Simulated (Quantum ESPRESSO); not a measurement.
# SrO (Fm-3m): converging a phonon run, part 5 of 7

Which settings are enough for the phonons of SrO (Fm-3m)?

Quantum ESPRESSO 7.5; DFT LDA, scalar-relativistic, plane waves, GBRV ultrasoft pseudopotentials.

So far. Step 16 (The series together: ecutwfc): The modes lie up to 24.8 cm⁻¹ from the reference run of the series, and 0.28 cm⁻¹ in the run next to it. Step 28 (The series together: k divisions): The modes lie up to 300.5 cm⁻¹ from the reference run of the series, and 0.01 cm⁻¹ in the run next to it. The relaxed cell has a = 5.066 Å (conventional setting).

The database entry behind the starting cell differs from later determinations by our own check (about 0.5 % short), so it need not match the best structure at ambient conditions.

### 34. Response at one wavevector, ecutrho 360 Ry

It starts from a fresh copy of the ground state of step 33.

ph.in reads:

```
phonons
&inputph
   prefix = 'x'
   outdir = './tmp'
   fildyn = 's.dyn'
   tr2_ph = 1.0d-18
/
-1.000000000428 0.000000000000 0.000000000000
```

On the command line:

```
OMP_NUM_THREADS=1 mpirun -n 4 ph.x -nk 4 -in ph.in > ph.out
```

The log of the run:

```text
[banners, grids, parts of the stress and lines that vanish by symmetry left out]
[banner, memory and clock lines left out]
Program PHONON v.7.5

[...]
Exchange-correlation= PZ
                           (   1   1   0   0   0   0   0)
[...]
kinetic-energy cutoff     =      45.0000  Ry
     charge density cutoff     =     360.0000  Ry
     Exchange-correlation= PZ
                           (   1   1   0   0   0   0   0)
[...]
48 Sym. Ops., with inversion, found
[...]
number of k points=   118
[...]
End of band structure calculation
[...]
highest occupied, lowest unoccupied level (ev):     8.1424   11.2713
[...]
kinetic-energy cut-off    =      45.0000  Ry
     charge density cut-off    =     360.0000  Ry
     convergence threshold     =      1.0E-18
[...]
Exchange-correlation= PZ
                           (   1   1   0   0   0   0   0)
[...]
End of self-consistent calculation
     Convergence has been achieved
     Representation #   2 mode #   2
[...]
End of self-consistent calculation
     Convergence has been achieved
     Representation #   3 modes #   3   4
[...]
End of self-consistent calculation
     Convergence has been achieved
     Representation #   4 modes #   5   6
[...]
End of self-consistent calculation
     Convergence has been achieved
[...]
q = (   -1.000000000   0.000000000   0.000000000 )
[...]
freq (    1) =       3.772326 [THz] =     125.831264 [cm-1]
     freq (    2) =       3.772326 [THz] =     125.831264 [cm-1]
     freq (    3) =       5.938540 [THz] =     198.088376 [cm-1]
     freq (    4) =       7.316699 [THz] =     244.058812 [cm-1]
     freq (    5) =       7.316699 [THz] =     244.058812 [cm-1]
     freq (    6) =       9.346196 [THz] =     311.755553 [cm-1]
[...]
Mode symmetry, D_4h(4/mmm) point group:
     freq (   1-   2) =        125.8  [cm-1]   --> E_u  X_5' M_5'
     freq (   3-   3) =        198.1  [cm-1]   --> A_2u X_4' M_4'
     freq (   4-   5) =        244.1  [cm-1]   --> E_u  X_5' M_5'
     freq (   6-   6) =        311.8  [cm-1]   --> A_2u X_4' M_4'
```

Run time: 46 s. Hardware: 4 MPI ranks of Arm Neoverse V2, shared host.

The highest mode lies at 311.8 cm⁻¹, -0.2 from the run before, and the lowest at 125.8 cm⁻¹.

### 35. Self-consistent run for the response, ecutrho 450 Ry

scf.in reads:

```
&control
   calculation = 'scf'
   prefix = 'x'
   outdir = './tmp'
   pseudo_dir = './pseudo'
   tprnfor = .true.
   tstress = .true.
/
&system
   ibrav = 2
   celldm(1) = 9.57258288
   nat = 2
   ntyp = 2
   ecutwfc = 45.0
   ecutrho = 450.0
   occupations = 'fixed'
   nbnd = 10
/
&electrons
   conv_thr = 1.0d-12
   mixing_beta = 0.7
   electron_maxstep = 100
/
ATOMIC_SPECIES
 Sr     87.6200  Sr.upf
 O      15.9990  O.upf
ATOMIC_POSITIONS crystal
 Sr     0.500000000   0.500000000   0.500000000
 O      0.000000000   0.000000000   0.000000000
K_POINTS automatic
 8 8 8 0 0 0
```

On the command line:

```
OMP_NUM_THREADS=1 mpirun -n 4 pw.x -nk 4 -in scf.in > scf.out
```

The log of the run:

```text
[banners, grids, parts of the stress and lines that vanish by symmetry left out]
[banner, memory and clock lines left out]
Program PWSCF v.7.5

[...]
kinetic-energy cutoff     =      45.0000  Ry
     charge density cutoff     =     450.0000  Ry
     scf convergence threshold =      1.0E-12
[...]
Exchange-correlation= SLA  PZ   NOGX NOGC
                           (   1   1   0   0   0   0   0)
[...]
48 Sym. Ops., with inversion, found
[...]
number of k points=    29
[...]
End of self-consistent calculation
[...]
highest occupied, lowest unoccupied level (ev):     8.1424   11.2713
!    total energy              =    -102.77509419 Ry
[...]
convergence has been achieved in  27 iterations
[...]
atom    1 type  1   force =     0.00000000    0.00000000   -0.00000000
     atom    2 type  2   force =     0.00000000    0.00000000   -0.00000000
     Total force =     0.000000     Total SCF correction =     0.000000
[...]
total   stress  (Ry/bohr**3)                   (kbar)     P=        0.18
[...]
XML data file, charge density, pseudopotentials, collected wavefunctions
```

Wall time 5.8 s (4 MPI ranks).

### 36. Response at one wavevector, ecutrho 450 Ry

It starts from a fresh copy of the ground state of step 35.

ph.in is that of step 34.

On the command line:

```
OMP_NUM_THREADS=1 mpirun -n 4 ph.x -nk 4 -in ph.in > ph.out
```

The log of the run:

```text
[banners, grids, parts of the stress and lines that vanish by symmetry left out]
[banner, memory and clock lines left out]
Program PHONON v.7.5

[...]
Exchange-correlation= PZ
                           (   1   1   0   0   0   0   0)
[...]
kinetic-energy cutoff     =      45.0000  Ry
     charge density cutoff     =     450.0000  Ry
     Exchange-correlation= PZ
                           (   1   1   0   0   0   0   0)
[...]
48 Sym. Ops., with inversion, found
[...]
number of k points=   118
[...]
End of band structure calculation
[...]
highest occupied, lowest unoccupied level (ev):     8.1424   11.2713
[...]
kinetic-energy cut-off    =      45.0000  Ry
     charge density cut-off    =     450.0000  Ry
     convergence threshold     =      1.0E-18
[...]
Exchange-correlation= PZ
                           (   1   1   0   0   0   0   0)
[...]
End of self-consistent calculation
     Convergence has been achieved
     Representation #   2 mode #   2
[...]
End of self-consistent calculation
     Convergence has been achieved
     Representation #   3 modes #   3   4
[...]
End of self-consistent calculation
     Convergence has been achieved
     Representation #   4 modes #   5   6
[...]
End of self-consistent calculation
     Convergence has been achieved
[...]
q = (   -1.000000000   0.000000000   0.000000000 )
[...]
freq (    1) =       3.772473 [THz] =     125.836169 [cm-1]
     freq (    2) =       3.772473 [THz] =     125.836169 [cm-1]
     freq (    3) =       5.938633 [THz] =     198.091465 [cm-1]
     freq (    4) =       7.317084 [THz] =     244.071662 [cm-1]
     freq (    5) =       7.317084 [THz] =     244.071662 [cm-1]
     freq (    6) =       9.347451 [THz] =     311.797389 [cm-1]
[...]
Mode symmetry, D_4h(4/mmm) point group:
     freq (   1-   2) =        125.8  [cm-1]   --> E_u  X_5' M_5'
     freq (   3-   3) =        198.1  [cm-1]   --> A_2u X_4' M_4'
     freq (   4-   5) =        244.1  [cm-1]   --> E_u  X_5' M_5'
     freq (   6-   6) =        311.8  [cm-1]   --> A_2u X_4' M_4'
```

Run time: 49 s. Hardware: 4 MPI ranks; 3.2 min of CPU time.

The highest mode lies at 311.8 cm⁻¹, +0.0 from the run before, and the lowest at 125.8 cm⁻¹.

### 37. Self-consistent run for the response, ecutrho 540 Ry

Edit scf.in of step 35 so:

```diff
@@ -14,3 +14,3 @@
    ecutwfc = 45.0
-   ecutrho = 450.0
+   ecutrho = 540.0
    occupations = 'fixed'
```

On the command line:

```
OMP_NUM_THREADS=1 mpirun -n 4 pw.x -nk 4 -in scf.in > scf.out
```

The log of the run:

```text
[banners, grids, parts of the stress and lines that vanish by symmetry left out]
[banner, memory and clock lines left out]
Program PWSCF v.7.5

[...]
kinetic-energy cutoff     =      45.0000  Ry
     charge density cutoff     =     540.0000  Ry
     scf convergence threshold =      1.0E-12
[...]
Exchange-correlation= SLA  PZ   NOGX NOGC
                           (   1   1   0   0   0   0   0)
[...]
48 Sym. Ops., with inversion, found
[...]
number of k points=    29
[...]
End of self-consistent calculation
[...]
highest occupied, lowest unoccupied level (ev):     8.1424   11.2713
!    total energy              =    -102.77509758 Ry
[...]
convergence has been achieved in  26 iterations
[...]
atom    1 type  1   force =     0.00000000    0.00000000    0.00000000
     atom    2 type  2   force =     0.00000000    0.00000000    0.00000000
     Total force =     0.000000     Total SCF correction =     0.000000
[...]
total   stress  (Ry/bohr**3)                   (kbar)     P=        0.18
[...]
XML data file, charge density, pseudopotentials, collected wavefunctions
```

Elapsed: 6.5 s, on 4 MPI ranks; 26 s of CPU time.

### 38. Response at one wavevector, ecutrho 540 Ry

It starts from a fresh copy of the ground state of step 37.

ph.in is that of step 36.

On the command line:

```
OMP_NUM_THREADS=1 mpirun -n 4 ph.x -nk 4 -in ph.in > ph.out
```

The log of the run:

```text
[banners, grids, parts of the stress and lines that vanish by symmetry left out]
[banner, memory and clock lines left out]
Program PHONON v.7.5

[...]
Exchange-correlation= PZ
                           (   1   1   0   0   0   0   0)
[...]
kinetic-energy cutoff     =      45.0000  Ry
     charge density cutoff     =     540.0000  Ry
     Exchange-correlation= PZ
                           (   1   1   0   0   0   0   0)
[...]
48 Sym. Ops., with inversion, found
[...]
number of k points=   118
[...]
End of band structure calculation
[...]
highest occupied, lowest unoccupied level (ev):     8.1424   11.2713
[...]
kinetic-energy cut-off    =      45.0000  Ry
     charge density cut-off    =     540.0000  Ry
     convergence threshold     =      1.0E-18
[...]
Exchange-correlation= PZ
                           (   1   1   0   0   0   0   0)
[...]
End of self-consistent calculation
     Convergence has been achieved
     Representation #   2 mode #   2
[...]
End of self-consistent calculation
     Convergence has been achieved
     Representation #   3 modes #   3   4
[...]
End of self-consistent calculation
     Convergence has been achieved
     Representation #   4 modes #   5   6
[...]
End of self-consistent calculation
     Convergence has been achieved
[...]
q = (   -1.000000000   0.000000000   0.000000000 )
[...]
freq (    1) =       3.775121 [THz] =     125.924486 [cm-1]
     freq (    2) =       3.775121 [THz] =     125.924486 [cm-1]
     freq (    3) =       5.940252 [THz] =     198.145464 [cm-1]
     freq (    4) =       7.317760 [THz] =     244.094193 [cm-1]
     freq (    5) =       7.317760 [THz] =     244.094193 [cm-1]
     freq (    6) =       9.346264 [THz] =     311.757823 [cm-1]
[...]
Mode symmetry, D_4h(4/mmm) point group:
     freq (   1-   2) =        125.9  [cm-1]   --> E_u  X_5' M_5'
     freq (   3-   3) =        198.1  [cm-1]   --> A_2u X_4' M_4'
     freq (   4-   5) =        244.1  [cm-1]   --> E_u  X_5' M_5'
     freq (   6-   6) =        311.8  [cm-1]   --> A_2u X_4' M_4'
```

Elapsed: 54 s, on 4 MPI ranks; 3.6 min of CPU time.

The highest mode lies at 311.8 cm⁻¹, -0.0 from the run before, and the lowest at 125.9 cm⁻¹.

### 39. The series together: ecutrho/ecutwfc

No sum rule. Series, by row:

| ecutrho/ecutwfc | mode 1 (cm⁻¹) | mode 2 (cm⁻¹) | mode 3 (cm⁻¹) | mode 4 (cm⁻¹) | mode 5 (cm⁻¹) | mode 6 (cm⁻¹) | pressure (GPa) | CPU time (s) |
| --- | --- | --- | --- | --- | --- | --- | --- | --- |
| 4 | 126 | 126 | 198.2 | 243.8 | 243.8 | 311.6 | 0.02 | 175.6 |
| 6 | 126 | 126 | 198.2 | 244.3 | 244.3 | 311.9 | 0.02 | 183.4 |
| 8 | 125.8 | 125.8 | 198.1 | 244.1 | 244.1 | 311.8 | 0.02 | 202.7 |
| 10 | 125.8 | 125.8 | 198.1 | 244.1 | 244.1 | 311.8 | 0.02 | 217.6 |
| 12 | 125.9 | 125.9 | 198.2 | 244.1 | 244.1 | 311.8 | 0.02 | 239.1 |

Shifts of the modes along the series. The frequency less that of the tightest run by ecutrho/ecutwfc:

| ecutrho/ecutwfc | mode 1 (cm⁻¹) | mode 3 (cm⁻¹) | mode 4 (cm⁻¹) | mode 6 (cm⁻¹) |
| --- | --- | --- | --- | --- |
| 4.00 | 0.07 | 0.07 | -0.26 | -0.11 |
| 6.00 | 0.08 | 0.02 | 0.2 | 0.17 |
| 8.00 | -0.09 | -0.06 | -0.03 | 0 |
| 10.00 | -0.08 | -0.06 | -0.02 | 0.04 |
| 12.00 | 0 | 0 | 0 | 0 |

The modes lie up to 0.3 cm⁻¹ from the reference run of the series, and 0.08 cm⁻¹ in the run next to it.

### 40. Ground state, conv_thr 0.0001 Ry

Edit scf.in of step 37 so:

```diff
@@ -14,3 +14,3 @@
    ecutwfc = 45.0
-   ecutrho = 540.0
+   ecutrho = 270.0
    occupations = 'fixed'
@@ -19,3 +19,3 @@
 &electrons
-   conv_thr = 1.0d-12
+   conv_thr = 1.0d-04
    mixing_beta = 0.7
```

On the command line:

```
OMP_NUM_THREADS=1 mpirun -n 4 pw.x -nk 4 -in scf.in > scf.out
```

The log of the run:

```text
[banners, grids, parts of the stress and lines that vanish by symmetry left out]
[banner, memory and clock lines left out]
Program PWSCF v.7.5

[...]
kinetic-energy cutoff     =      45.0000  Ry
     charge density cutoff     =     270.0000  Ry
     scf convergence threshold =      1.0E-04
[...]
Exchange-correlation= SLA  PZ   NOGX NOGC
                           (   1   1   0   0   0   0   0)
[...]
48 Sym. Ops., with inversion, found
[...]
number of k points=    29
[...]
End of self-consistent calculation
[...]
highest occupied, lowest unoccupied level (ev):     8.1757   11.2717
!    total energy              =    -102.77508022 Ry
[...]
convergence has been achieved in   6 iterations
[...]
atom    1 type  1   force =    -0.00000000    0.00000000   -0.00000000
     atom    2 type  2   force =     0.00000000    0.00000000    0.00000000
     Total force =     0.000000     Total SCF correction =     0.000000
[...]
total   stress  (Ry/bohr**3)                   (kbar)     P=       -7.56
[...]
XML data file, charge density, pseudopotentials, collected wavefunctions
```

Run time: 2 s. Hardware: 4 MPI ranks; 7.8 s of CPU time.

### 41. Response at one wavevector, conv_thr 0.0001 Ry

A loose ground state leaves noise in the wavefunctions that the response inherits.

It starts from a fresh copy of the ground state of step 40.

ph.in is that of step 38.

On the command line:

```
OMP_NUM_THREADS=1 mpirun -n 4 ph.x -nk 4 -in ph.in > ph.out
```

The log of the run:

```text
[banners, grids, parts of the stress and lines that vanish by symmetry left out]
[banner, memory and clock lines left out]
Program PHONON v.7.5

[...]
Exchange-correlation= PZ
                           (   1   1   0   0   0   0   0)
[...]
kinetic-energy cutoff     =      45.0000  Ry
     charge density cutoff     =     270.0000  Ry
     Exchange-correlation= PZ
                           (   1   1   0   0   0   0   0)
[...]
48 Sym. Ops., with inversion, found
[...]
number of k points=   118
[...]
End of band structure calculation
[...]
highest occupied, lowest unoccupied level (ev):     8.1073   11.2739
[...]
kinetic-energy cut-off    =      45.0000  Ry
     charge density cut-off    =     270.0000  Ry
     convergence threshold     =      1.0E-18
[...]
Exchange-correlation= PZ
                           (   1   1   0   0   0   0   0)
[...]
End of self-consistent calculation
     Convergence has been achieved
     Representation #   2 mode #   2
[...]
End of self-consistent calculation
     Convergence has been achieved
     Representation #   3 modes #   3   4
[...]
End of self-consistent calculation
     Convergence has been achieved
     Representation #   4 modes #   5   6
[...]
End of self-consistent calculation
     Convergence has been achieved
[...]
q = (   -1.000000000   0.000000000   0.000000000 )
[...]
freq (    1) =      -4.107578 [THz] =    -137.014047 [cm-1]
     freq (    2) =      -4.107578 [THz] =    -137.014047 [cm-1]
     freq (    3) =       4.386954 [THz] =     146.333026 [cm-1]
     freq (    4) =       4.572144 [THz] =     152.510316 [cm-1]
     freq (    5) =       4.572144 [THz] =     152.510316 [cm-1]
     freq (    6) =       6.285783 [THz] =     209.671156 [cm-1]
[...]
Mode symmetry, D_4h(4/mmm) point group:
     freq (   1-   2) =       -137.0  [cm-1]   --> E_u  X_5' M_5'
     freq (   3-   3) =        146.3  [cm-1]   --> A_2u X_4' M_4'
     freq (   4-   5) =        152.5  [cm-1]   --> E_u  X_5' M_5'
     freq (   6-   6) =        209.7  [cm-1]   --> A_2u X_4' M_4'
```

Elapsed: 42 s, on 4 MPI ranks; 2.8 min of CPU time.

### 42. Ground state, conv_thr 1e-06 Ry

Edit scf.in of step 40 so:

```diff
@@ -19,3 +19,3 @@
 &electrons
-   conv_thr = 1.0d-04
+   conv_thr = 1.0d-06
    mixing_beta = 0.7
```

On the command line:

```
OMP_NUM_THREADS=1 mpirun -n 4 pw.x -nk 4 -in scf.in > scf.out
```

The log of the run:

```text
[banners, grids, parts of the stress and lines that vanish by symmetry left out]
[banner, memory and clock lines left out]
Program PWSCF v.7.5

[...]
kinetic-energy cutoff     =      45.0000  Ry
     charge density cutoff     =     270.0000  Ry
     scf convergence threshold =      1.0E-06
[...]
Exchange-correlation= SLA  PZ   NOGX NOGC
                           (   1   1   0   0   0   0   0)
[...]
48 Sym. Ops., with inversion, found
[...]
number of k points=    29
[...]
End of self-consistent calculation
[...]
highest occupied, lowest unoccupied level (ev):     8.1418   11.2714
!    total energy              =    -102.77510115 Ry
[...]
convergence has been achieved in  11 iterations
[...]
atom    1 type  1   force =     0.00000000    0.00000000    0.00000000
     atom    2 type  2   force =     0.00000000    0.00000000    0.00000000
     Total force =     0.000000     Total SCF correction =     0.000000
[...]
total   stress  (Ry/bohr**3)                   (kbar)     P=        0.54
[...]
XML data file, charge density, pseudopotentials, collected wavefunctions
```

The job ended after 2.8 s (4 MPI ranks).

### 43. Response at one wavevector, conv_thr 1e-06 Ry

It starts from a fresh copy of the ground state of step 42.

ph.in is that of step 41.

On the command line:

```
OMP_NUM_THREADS=1 mpirun -n 4 ph.x -nk 4 -in ph.in > ph.out
```

The log of the run:

```text
[banners, grids, parts of the stress and lines that vanish by symmetry left out]
[banner, memory and clock lines left out]
Program PHONON v.7.5

[...]
Exchange-correlation= PZ
                           (   1   1   0   0   0   0   0)
[...]
kinetic-energy cutoff     =      45.0000  Ry
     charge density cutoff     =     270.0000  Ry
     Exchange-correlation= PZ
                           (   1   1   0   0   0   0   0)
[...]
48 Sym. Ops., with inversion, found
[...]
number of k points=   118
[...]
End of band structure calculation
[...]
highest occupied, lowest unoccupied level (ev):     8.1439   11.2711
[...]
kinetic-energy cut-off    =      45.0000  Ry
     charge density cut-off    =     270.0000  Ry
     convergence threshold     =      1.0E-18
[...]
Exchange-correlation= PZ
                           (   1   1   0   0   0   0   0)
[...]
End of self-consistent calculation
     Convergence has been achieved
     Representation #   2 mode #   2
[...]
End of self-consistent calculation
     Convergence has been achieved
     Representation #   3 modes #   3   4
[...]
End of self-consistent calculation
     Convergence has been achieved
     Representation #   4 modes #   5   6
[...]
End of self-consistent calculation
     Convergence has been achieved
[...]
q = (   -1.000000000   0.000000000   0.000000000 )
[...]
freq (    1) =       3.798962 [THz] =     126.719727 [cm-1]
     freq (    2) =       3.798962 [THz] =     126.719727 [cm-1]
     freq (    3) =       5.940846 [THz] =     198.165280 [cm-1]
     freq (    4) =       7.526333 [THz] =     251.051441 [cm-1]
     freq (    5) =       7.526333 [THz] =     251.051441 [cm-1]
     freq (    6) =       9.520016 [THz] =     317.553537 [cm-1]
[...]
Mode symmetry, D_4h(4/mmm) point group:
     freq (   1-   2) =        126.7  [cm-1]   --> E_u  X_5' M_5'
     freq (   3-   3) =        198.2  [cm-1]   --> A_2u X_4' M_4'
     freq (   4-   5) =        251.1  [cm-1]   --> E_u  X_5' M_5'
     freq (   6-   6) =        317.6  [cm-1]   --> A_2u X_4' M_4'
```

The job ended after 41 s (4 MPI ranks).

### 44. Self-consistent run for the response, conv_thr 1e-08 Ry

Edit scf.in of step 42 so:

```diff
@@ -19,3 +19,3 @@
 &electrons
-   conv_thr = 1.0d-06
+   conv_thr = 1.0d-08
    mixing_beta = 0.7
```

On the command line:

```
OMP_NUM_THREADS=1 mpirun -n 4 pw.x -nk 4 -in scf.in > scf.out
```

The log of the run:

```text
[banners, grids, parts of the stress and lines that vanish by symmetry left out]
[banner, memory and clock lines left out]
Program PWSCF v.7.5

[...]
kinetic-energy cutoff     =      45.0000  Ry
     charge density cutoff     =     270.0000  Ry
     scf convergence threshold =      1.0E-08
[...]
Exchange-correlation= SLA  PZ   NOGX NOGC
                           (   1   1   0   0   0   0   0)
[...]
48 Sym. Ops., with inversion, found
[...]
number of k points=    29
[...]
End of self-consistent calculation
[...]
highest occupied, lowest unoccupied level (ev):     8.1422   11.2713
!    total energy              =    -102.77510117 Ry
[...]
convergence has been achieved in  16 iterations
[...]
atom    1 type  1   force =     0.00000000    0.00000000   -0.00000000
     atom    2 type  2   force =    -0.00000000   -0.00000000    0.00000000
     Total force =     0.000000     Total SCF correction =     0.000000
[...]
total   stress  (Ry/bohr**3)                   (kbar)     P=        0.34
[...]
XML data file, charge density, pseudopotentials, collected wavefunctions
```

Wall time 3.4 s (4 MPI ranks).

(Continued in part 6 of 7.)

[Host names and launcher messages were left out of these logs when they were recorded.]

[Logs are printed without paths, hosts, clocks, repeated set-up lines and the standing remarks that a program may print on its own settings, such as how far it seeks lower states.]

[Hosts, paths, dates, database ids (printed as entryN), source tags and the programs' standing remarks are cut or masked in the printed files.]
